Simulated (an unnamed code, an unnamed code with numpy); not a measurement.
# AcClO: photoexcited carriers and the lattice, part 2 of 2

Aim: how do the phonons, stress and gap of AcClO respond when electrons are lifted over the gap?

unnamed code; DFT LDA, scalar-relativistic, plane waves, PAW.

So far, gap on the ground-state mesh (eV): step 2 (the cell as tabulated) 4.33.

The database entry behind the starting cell is an old determination (1949), so it need not match the best structure at ambient conditions.

## (3) Self-consistent run, excited electrons 0 e/cell

A self-consistent run at this geometry gives its density, potential and energy.

File input.yaml:

```yaml
crystal:
  lattice:
    - [4.25, 0.0, 0.0]
    - [0.0, 4.25, 0.0]
    - [0.0, 0.0, 7.08]
  atoms:
    - { symbol: Ac, position: [0.0, 0.5, 0.1761645529] }
    - { symbol: Ac, position: [0.5, 0.0, 0.8238354471] }
    - { symbol: Cl, position: [0.0, 0.5, 0.6330510233] }
    - { symbol: Cl, position: [0.5, 0.0, 0.3669489767] }
    - { symbol: O, position: [0.0, 0.0, 0.0] }
    - { symbol: O, position: [0.5, 0.5, 0.0] }
kpoints:
  mp_grid: { grid: [8, 8, 6] }
hamiltonian:
  xc: lda
scf:
  occupations: { method: fermi_dirac, width: 0.026 }
  n_extra_bands: 12
output:
  forces: true
  stress: true
  eigenvalues: true
  populations: true
```

Command:

```console
$ dft run input.yaml --threads 4 --pin off --max-ram 9216MiB --backend cpu --events-out ev --progress --plain --runs-dir out
```

Numbers of over 12 decimals in the logs are rounded to 6 here.

The log of the run:

```text
[...]
Crystal: 6 atoms, lattice volume = 127.883 Å³
Basis set: ecut = 590 eV, 4193 PW (Γ)
Bands: 46, of which v1, the nominal top of the filled ones, is band 34 counted from 1 (33 counted from 0)
Symmetry: 16 space group operations
[...]
k-points: 60 of 384
[...]
SCF iter   1: F=—  HF=-34570.783036 eV  |F-HF|=—  |Δ(HF+E_count)|=         —  Δρ=7.05e-2  dr2=1.66e1  ethr=3.10e-3  ⟨swp⟩=14.9  Hψ=18594  notcnv=0  defer=4
[...]
SCF iter   9: F=-34565.422068 eV  HF=-34565.422068 eV  |F-HF|=5.79e-9  |Δ(HF+E_count)|=   8.04e-8  Δρ=4.79e-6  dr2=2.17e-8  ethr=1.47e-10  ⟨swp⟩=19.9  Hψ=23089  notcnv=0
SCF 1 converged in 9 iterations: F = -34565.422068 eV  dr2 = 2.17e-8
[...]
SCF converged after 9 iterations
Free energy (F): -34565.422068 eV
[...]
Internal energy: -34565.422068 eV  (E = F + TS)
E sigma→0 (E₀):  -34565.422068 eV
Fermi energy:    10.975259 eV
[...]
--- Forces (eV/Å), atoms counted from 1 ---
  atom   1  Ac     0.00000000     0.00000000     0.00033144
  atom   2  Ac     0.00000000     0.00000000    -0.00033144
  atom   3  Cl     0.00000000     0.00000000    -0.00070369
  atom   4  Cl     0.00000000     0.00000000     0.00070369
  atom   5  O      0.00000000     0.00000000    -0.00000000
  atom   6  O      0.00000000     0.00000000    -0.00000000
  max |Σ_I F_I| component: 2.78e-17 eV/Å
--- Stress (GPa, compression-positive) ---
       -4.178435       0.000000       0.000000
        0.000000      -4.178435       0.000000
        0.000000       0.000000      -3.559082
  P = ⅓ Tr σ = -3.9720 GPa (-39.720 kbar)
--- Band table (eV; the first three rows and the last of 60) ---
  k-point 0: bands = [... 30 lower, 7.6825, 8.3501, 8.7590, 8.7590, 13.0886, 13.5655, 14.4383, 14.7781, ... 8 higher]
  k-point 1: bands = [... 30 lower, 7.7219, 8.2344, 8.7332, 8.7332, 13.1975, 13.7460, 14.7085, 14.8008, ... 8 higher]
  k-point 2: bands = [... 30 lower, 7.8148, 7.9812, 8.6716, 8.6716, 13.5069, 14.2001, 14.4962, 14.8524, ... 8 higher]
  k-point 59: bands = [... 30 lower, 8.2665, 8.2665, 8.5852, 8.5852, 15.2668, 15.2668, 15.4165, 15.4165, ... 8 higher]
--- Löwdin populations: 6 sites ---
  site symbol       q [e]
     0     Ac     20.4408
     1     Ac     20.4408
     2     Cl      7.1273
     3     Cl      7.1273
     4      O      6.3906
     5      O      6.3906
  spilling = 0.001214 (of n_electrons = 68.000000)
```

Wall time 11 s (4 threads of Arm Neoverse V2, shared host); peak memory 0.96 GiB.

Reading the cycles: dr2 is the Hartree energy of the density residual (eV), the measure of convergence; HF is the Harris–Foulkes estimate of the energy, which meets the free energy F at convergence.

This step gave:

- VBM k: 0, 0.25, -0.5
- gap on the ground-state mesh: 4.321 eV

At this level the gap is 4.32 eV on the k-mesh of the self-consistent run, which can miss the band edges.

## (4) Phonons, excited electrons 0 e/cell

Small displacements give forces, and their differences give the force constants; the supercell sets the range that they can have.

input.yaml: that of step 3 with these lines changed.

```diff
@@ -20,5 +20,5 @@
 output:
-  forces: true
-  stress: true
   eigenvalues: true
-  populations: true
+phonons:
+  method: fd
+  supercell: [1, 1, 1]
```

The log of the run:

```text
[...]
Crystal: 6 atoms, lattice volume = 127.883 Å³
Basis set: ecut = 590 eV, 4193 PW (Γ)
Bands: 46, of which v1, the nominal top of the filled ones, is band 34 counted from 1 (33 counted from 0)
Symmetry: 16 space group operations
k-points: 60 of 384
[...]
SCF iter   1: F=—  HF=-34570.783036 eV  |F-HF|=—  |Δ(HF+E_count)|=         —  Δρ=7.05e-2  dr2=1.66e1  ethr=3.10e-3  ⟨swp⟩=14.9  Hψ=18594  notcnv=0  defer=4
[...]
SCF iter  11: F=-34565.422068 eV  HF=-34565.422068 eV  |F-HF|=1.46e-11  |Δ(HF+E_count)|=  7.28e-12  Δρ=1.76e-7  dr2=3.14e-11  ethr=1.00e-12  ⟨swp⟩=21.9  Hψ=21899  notcnv=0
SCF 1 converged in 11 iterations: F = -34565.422068 eV  dr2 = 3.14e-11
[...]
Symmetry: 1 space group operations
k-points: 196 of 384 (time reversal used)
[...]
SCF iter   8: F=-34565.422046 eV  HF=-34565.422046 eV  |F-HF|=7.28e-12  |Δ(HF+E_count)|=    0.00e0  Δρ=2.28e-8  dr2=5.31e-13  ethr=1.00e-12  ⟨swp⟩=6.1  Hψ=37529  notcnv=0
SCF 2 converged in 8 iterations: F = -34565.422046 eV  dr2 = 5.31e-13
[...]
Symmetry: 2 space group operations
k-points: 114 of 384 (time reversal used)
[...]
SCF iter   7: F=-34565.422043 eV  HF=-34565.422043 eV  |F-HF|=0.00e0  |Δ(HF+E_count)|=  7.28e-12  Δρ=5.66e-8  dr2=4.67e-12  ethr=1.00e-12  ⟨swp⟩=7.0  Hψ=24773  notcnv=0
SCF 3 converged in 7 iterations: F = -34565.422043 eV  dr2 = 4.67e-12
[...]
SCF iter   4: F=-34565.422042 eV  HF=-34565.422042 eV  |F-HF|=7.28e-12  |Δ(HF+E_count)|=  4.37e-11  Δρ=4.29e-8  dr2=2.41e-12  ethr=1.00e-12  ⟨swp⟩=6.0  Hψ=25582  notcnv=0
SCF 4 converged in 4 iterations: F = -34565.422042 eV  dr2 = 2.41e-12
[...]
SCF iter   7: F=-34565.422060 eV  HF=-34565.422060 eV  |F-HF|=7.28e-12  |Δ(HF+E_count)|=  7.28e-12  Δρ=2.62e-8  dr2=9.12e-13  ethr=1.00e-12  ⟨swp⟩=6.0  Hψ=22253  notcnv=0
SCF 5 converged in 7 iterations: F = -34565.422060 eV  dr2 = 9.12e-13
[...]
SCF iter   3: F=-34565.422062 eV  HF=-34565.422062 eV  |F-HF|=2.18e-11  |Δ(HF+E_count)|=  2.91e-11  Δρ=6.49e-8  dr2=4.67e-12  ethr=1.00e-12  ⟨swp⟩=5.6  Hψ=24413  notcnv=0
SCF 6 converged in 3 iterations: F = -34565.422062 eV  dr2 = 4.67e-12
SCF converged after 11 iterations
Free energy (F): -34565.422068 eV
[...]
Internal energy: -34565.422068 eV  (E = F + TS)
E sigma→0 (E₀):  -34565.422068 eV
Fermi energy:    10.975281 eV
[...]
--- Forces (eV/Å), atoms counted from 1 ---
  atom   1  Ac     0.00000000     0.00000000     0.00028564
  atom   2  Ac     0.00000000     0.00000000    -0.00028564
  atom   3  Cl     0.00000000     0.00000000    -0.00070453
  atom   4  Cl     0.00000000     0.00000000     0.00070453
  atom   5  O      0.00000000     0.00000000     0.00000000
  atom   6  O      0.00000000     0.00000000     0.00000000
  max |Σ_I F_I| component: 0.00e0 eV/Å
--- Band table (eV; the first three rows and the last of 60) ---
  k-point 0: bands = [... 30 lower, 7.6825, 8.3501, 8.7590, 8.7590, 13.0887, 13.5655, 14.4383, 14.7782, ... 8 higher]
  k-point 1: bands = [... 30 lower, 7.7220, 8.2344, 8.7332, 8.7332, 13.1975, 13.7460, 14.7085, 14.8009, ... 8 higher]
  k-point 2: bands = [... 30 lower, 7.8148, 7.9812, 8.6716, 8.6716, 13.5069, 14.2001, 14.4962, 14.8524, ... 8 higher]
  k-point 59: bands = [... 30 lower, 8.2666, 8.2666, 8.5853, 8.5853, 15.2668, 15.2668, 15.4165, 15.4165, ... 8 higher]
--- Phonons: 5 displaced members + reference (amplitude 0.0025 Å, Σ member SCF iterations 29) ---
  symmetry images taken by strict's conditions (phonons.symmetry_images: auto; settled by no image being taken that strict refuses)
  ASR residual: 2.950e-4 → 0.000e0 eV/Å²; symmetrization residual: 3.032e-4 eV/Å²
  largest component of a force at the reference: 7.0e-4 eV/Å
  ASR residual per site (eV/Å²): 9.94e-6 9.94e-6 1.55e-4 1.55e-4 2.95e-4 2.95e-4
  Γ frequencies (cm⁻¹): 0.00 0.00 0.00 94.65 94.65 97.56 97.56 127.25 139.03 139.11 139.11 173.43 291.98 291.98 317.35 392.10 392.10 434.82
  density of states and harmonic sums: on the 15×15×9 q-mesh, interpolated from the force constants of a 1×1×1 supercell (no non-analytic term)
  largest difference from the sums on the solved wave vectors: F 5.98e-1 eV, S 8.53e-4 and C_V 2.55e-4 eV/K
  zero-point energy: 0.211961 eV/cell   skipped modes (ω ≤ 0): 16, of them read as no rigid motion or as one in doubt: 13 (4.346e-2 modes/cell left out, lowest -42.63 cm⁻¹)   left out of the sums: 2.50e-3 of the cell's modes: C_V's classical limit lies that fraction below 3 k_B per atom; for a crystal, a wire or a layer, F and S can be off by more, and a phonons.interpolated_qmesh denser along its periods is the remedy for the sampling
```

Wall time 95 s (4 threads); peak memory 1.8 GiB; 6.3 min of CPU time.

This step gave:

```
point group : 4/mmm
```

## (5) Self-consistent run, excited carriers

input.yaml: that of step 4 with these lines changed.

```diff
@@ -17,8 +17,8 @@
 scf:
-  occupations: { method: fermi_dirac, width: 0.026 }
+  occupations: { method: fermi_dirac, width: 0.026, conduction_electrons: 0.06 }
   n_extra_bands: 12
 output:
+  forces: true
+  stress: true
   eigenvalues: true
-phonons:
-  method: fd
-  supercell: [1, 1, 1]
+  populations: true
```

The log of the run:

```text
[...]
Crystal: 6 atoms, lattice volume = 127.883 Å³
Basis set: ecut = 590 eV, 4193 PW (Γ)
Bands: 47, of which v1, the nominal top of the filled ones, is band 34 counted from 1 (33 counted from 0)
Symmetry: 16 space group operations
[...]
k-points: 60 of 384
[...]
k-point 2: bands = [... 30 lower, 7.8052, 7.9520, 8.6072, 8.6072, 13.5155, 14.2048, 14.4994, 14.8242, ... 9 higher]
  k-point 59: bands = [... 30 lower, 8.2209, 8.2209, 8.5180, 8.5180, 15.2489, 15.2489, 15.3996, 15.3996, ... 9 higher]
--- Löwdin populations: 6 sites ---
  site symbol       q [e]
     0     Ac     20.4520
     1     Ac     20.4520
     2     Cl      7.1206
     3     Cl      7.1206
     4      O      6.3839
     5      O      6.3839
  spilling = 0.001279 (of n_electrons = 68.000000)
[key lines of the parts left out:]
SCF converged after 10 iterations
Free energy (F): -34565.148842 eV
Fermi energy:    11.102394 (holes 8.727916, electrons 13.476873) eV
P = ⅓ Tr σ = -3.9455 GPa (-39.455 kbar)
```

Wall time 12 s (4 threads); peak memory 0.94 GiB.

Forces of up to 0.22 eV/Å remain, so this geometry is not at rest at this level.

## (6) Phonons, excited electrons 0.06 e/cell

input.yaml: that of step 5 with these lines changed.

```diff
@@ -20,5 +20,5 @@
 output:
-  forces: true
-  stress: true
   eigenvalues: true
-  populations: true
+phonons:
+  method: fd
+  supercell: [1, 1, 1]
```

The log of the run:

```text
[...]
Crystal: 6 atoms, lattice volume = 127.883 Å³
Basis set: ecut = 590 eV, 4193 PW (Γ)
Bands: 47, of which v1, the nominal top of the filled ones, is band 34 counted from 1 (33 counted from 0)
Symmetry: 16 space group operations
k-points: 60 of 384
[...]
SCF iter   1: F=—  HF=-34570.636701 eV  |F-HF|=—  |Δ(HF+E_count)|=         —  Δρ=7.17e-2  dr2=1.74e1  ethr=3.10e-3  ⟨swp⟩=14.8  Hψ=19077  notcnv=0  defer=22
[...]
k-point 2: bands = [... 30 lower, 7.8052, 7.9520, 8.6072, 8.6072, 13.5155, 14.2048, 14.4994, 14.8242, ... 9 higher]
  k-point 59: bands = [... 30 lower, 8.2209, 8.2209, 8.5180, 8.5180, 15.2489, 15.2489, 15.3996, 15.3996, ... 9 higher]
[...]
ASR residual: 1.079e-3 → 0.000e0 eV/Å²; symmetrization residual: 7.386e-4 eV/Å²
  largest component of a force at the reference: 2.2e-1 eV/Å
  ASR residual per site (eV/Å²): 1.08e-3 1.08e-3 9.06e-5 9.06e-5 7.48e-4 7.48e-4
[...]
[key lines of the parts left out:]
SCF converged after 14 iterations
Free energy (F): -34565.148842 eV
Fermi energy:    11.102374 (holes 8.727902, electrons 13.476846) eV
```

Wall time 1.8 min (4 threads); peak memory 1.8 GiB; 7 min of CPU time.

## (7) Self-consistent run, excited carriers

input.yaml, the sections that differ from step 6:

```yaml
scf:
  occupations: { method: fermi_dirac, width: 0.026, conduction_electrons: 0.24 }
  n_extra_bands: 12
output:
  forces: true
  stress: true
  eigenvalues: true
  populations: true
# crystal, kpoints, hamiltonian: as in step 6
# phonons: removed
```

The log of the run:

```text
[...]
Crystal: 6 atoms, lattice volume = 127.883 Å³
Basis set: ecut = 590 eV, 4193 PW (Γ)
Bands: 47, of which v1, the nominal top of the filled ones, is band 34 counted from 1 (33 counted from 0)
Symmetry: 16 space group operations
[...]
k-points: 60 of 384
[...]
k-point 2: bands = [... 30 lower, 7.7765, 7.8750, 8.4535, 8.4535, 13.5385, 14.2130, 14.5108, 14.7588, ... 9 higher]
  k-point 59: bands = [... 30 lower, 8.1049, 8.1049, 8.3566, 8.3566, 15.2083, 15.2083, 15.3565, 15.3565, ... 9 higher]
--- Löwdin populations: 6 sites ---
  site symbol       q [e]
     0     Ac     20.4873
     1     Ac     20.4873
     2     Cl      7.0976
     3     Cl      7.0976
     4      O      6.3665
     5      O      6.3665
  spilling = 0.001430 (of n_electrons = 68.000000)
[key lines of the parts left out:]
SCF converged after 11 iterations
Free energy (F): -34564.227985 eV
Fermi energy:    11.249010 (holes 8.518913, electrons 13.979106) eV
P = ⅓ Tr σ = -3.5887 GPa (-35.887 kbar)
```

The job ended after 12 s (4 threads; peak memory 0.94 GiB; 48 s of CPU time).

## (8) Phonons, excited electrons 0.24 e/cell

input.yaml: that of step 7 with these lines changed.

```diff
@@ -20,5 +20,5 @@
 output:
-  forces: true
-  stress: true
   eigenvalues: true
-  populations: true
+phonons:
+  method: fd
+  supercell: [1, 1, 1]
```

The log of the run:

```text
[...]
Crystal: 6 atoms, lattice volume = 127.883 Å³
Basis set: ecut = 590 eV, 4193 PW (Γ)
Bands: 47, of which v1, the nominal top of the filled ones, is band 34 counted from 1 (33 counted from 0)
Symmetry: 16 space group operations
k-points: 60 of 384
[...]
SCF iter   1: F=—  HF=-34570.142719 eV  |F-HF|=—  |Δ(HF+E_count)|=         —  Δρ=7.49e-2  dr2=1.97e1  ethr=3.10e-3  ⟨swp⟩=14.8  Hψ=19077  notcnv=0  defer=22
[...]
k-point 2: bands = [... 30 lower, 7.7764, 7.8750, 8.4535, 8.4535, 13.5384, 14.2130, 14.5107, 14.7588, ... 9 higher]
  k-point 59: bands = [... 30 lower, 8.1050, 8.1050, 8.3566, 8.3566, 15.2083, 15.2083, 15.3565, 15.3565, ... 9 higher]
[...]
ASR residual: 8.405e-4 → 0.000e0 eV/Å²; symmetrization residual: 2.266e-4 eV/Å²
  largest component of a force at the reference: 7.4e-1 eV/Å
  ASR residual per site (eV/Å²): 3.36e-4 3.36e-4 7.22e-5 7.22e-5 8.41e-4 8.41e-4
[...]
[key lines of the parts left out:]
SCF converged after 14 iterations
Free energy (F): -34564.227985 eV
Fermi energy:    11.249008 (holes 8.518921, electrons 13.979094) eV
```

Elapsed: 2.1 min, on 4 threads; peak memory 1.8 GiB.

## (9) The series

This step: DFT LDA, scalar-relativistic, plane waves, PAW (unnamed code with numpy post-processing).

At the cell of the ground state; adiabatic phonons, no LO-TO term. Series, by row:

| x electrons a cell held in the conduction bands (e/cell) | carriers (cm^-3) | pressure change (GPa) | gap between the band sets (eV) | Fermi level - valence top (eV) | largest force component (eV/Å) | highest Γ mode (cm⁻¹) | lowest optical Γ mode (cm⁻¹) | lowest mode off Γ (cm⁻¹) |
| --- | --- | --- | --- | --- | --- | --- | --- | --- |
| 0 | 0 | 0 | 4.321 | - | 7.00e-4 | 434.8 | 94.7 | - |
| 0.06 | 4.69e20 | 0.026 | 4.394 | - | 0.2222 | 419.8 | 94.9 | - |
| 0.24 | 1.88e21 | 0.383 | 4.549 | - | 0.7425 | 379.4 | 95 | - |

Frequency against x electrons a cell held in the conduction bands:

| x electrons a cell held in the conduction bands (e/cell) | highest Γ mode (cm⁻¹) | lowest optical Γ mode (cm⁻¹) |
| --- | --- | --- |
| 0.0000 | 435 | 94.7 |
| 0.0600 | 420 | 94.9 |
| 0.2400 | 379 | 95 |

## (10) Results

```yaml
x_electrons_a_cell_held_in_the_conduction_bands_e_cell_first_and_last: 0 and 0.24
carriers_cm_minus_3_first_and_last: 0 and 1.88e21
pressure_change_gpa_first_and_last: 0 and 0.383
gap_between_the_band_sets_ev_first_and_last: 4.321 and 4.549
largest_force_component_ev_a_first_and_last: 7.00e-4 and 0.7425
highest_gamma_mode_cm_minus1_first_and_last: 434.8 and 379.4
lowest_optical_gamma_mode_cm_minus1_first_and_last: 94.7 and 95
```

With 0.24 excited electrons a cell the highest zone-centre frequency falls by 12.7 %. The highest zone-centre frequency goes from 435 to 379 cm⁻¹ at the last point. At the last point the carriers raise the mean pressure on the clamped cell by 0.4 GPa. Frequencies are ranked by size, not followed by pattern, so where modes cross a single mode can soften far more than these figures show. In the members of the series only the zone centre was solved for the phonons. The ions stay at their ground-state places. The gap column is the Kohn–Sham value and leaves out the change in screened exchange among the carriers. Electrons and holes keep separate Fermi levels, as after a light pulse and before recombination. Spin–orbit coupling is left out, which can shift and split bands of the heavier elements.

[Launcher and loader lines and one remark on files are left out of these logs.]

[Logs are printed without paths, hosts, clocks, repeated set-up lines and the standing remarks that a program may print on its own settings, such as how far it seeks lower states.]

[Hosts, paths, dates, database ids (printed as entryN), source tags and the programs' standing remarks are cut or masked in the printed files.]
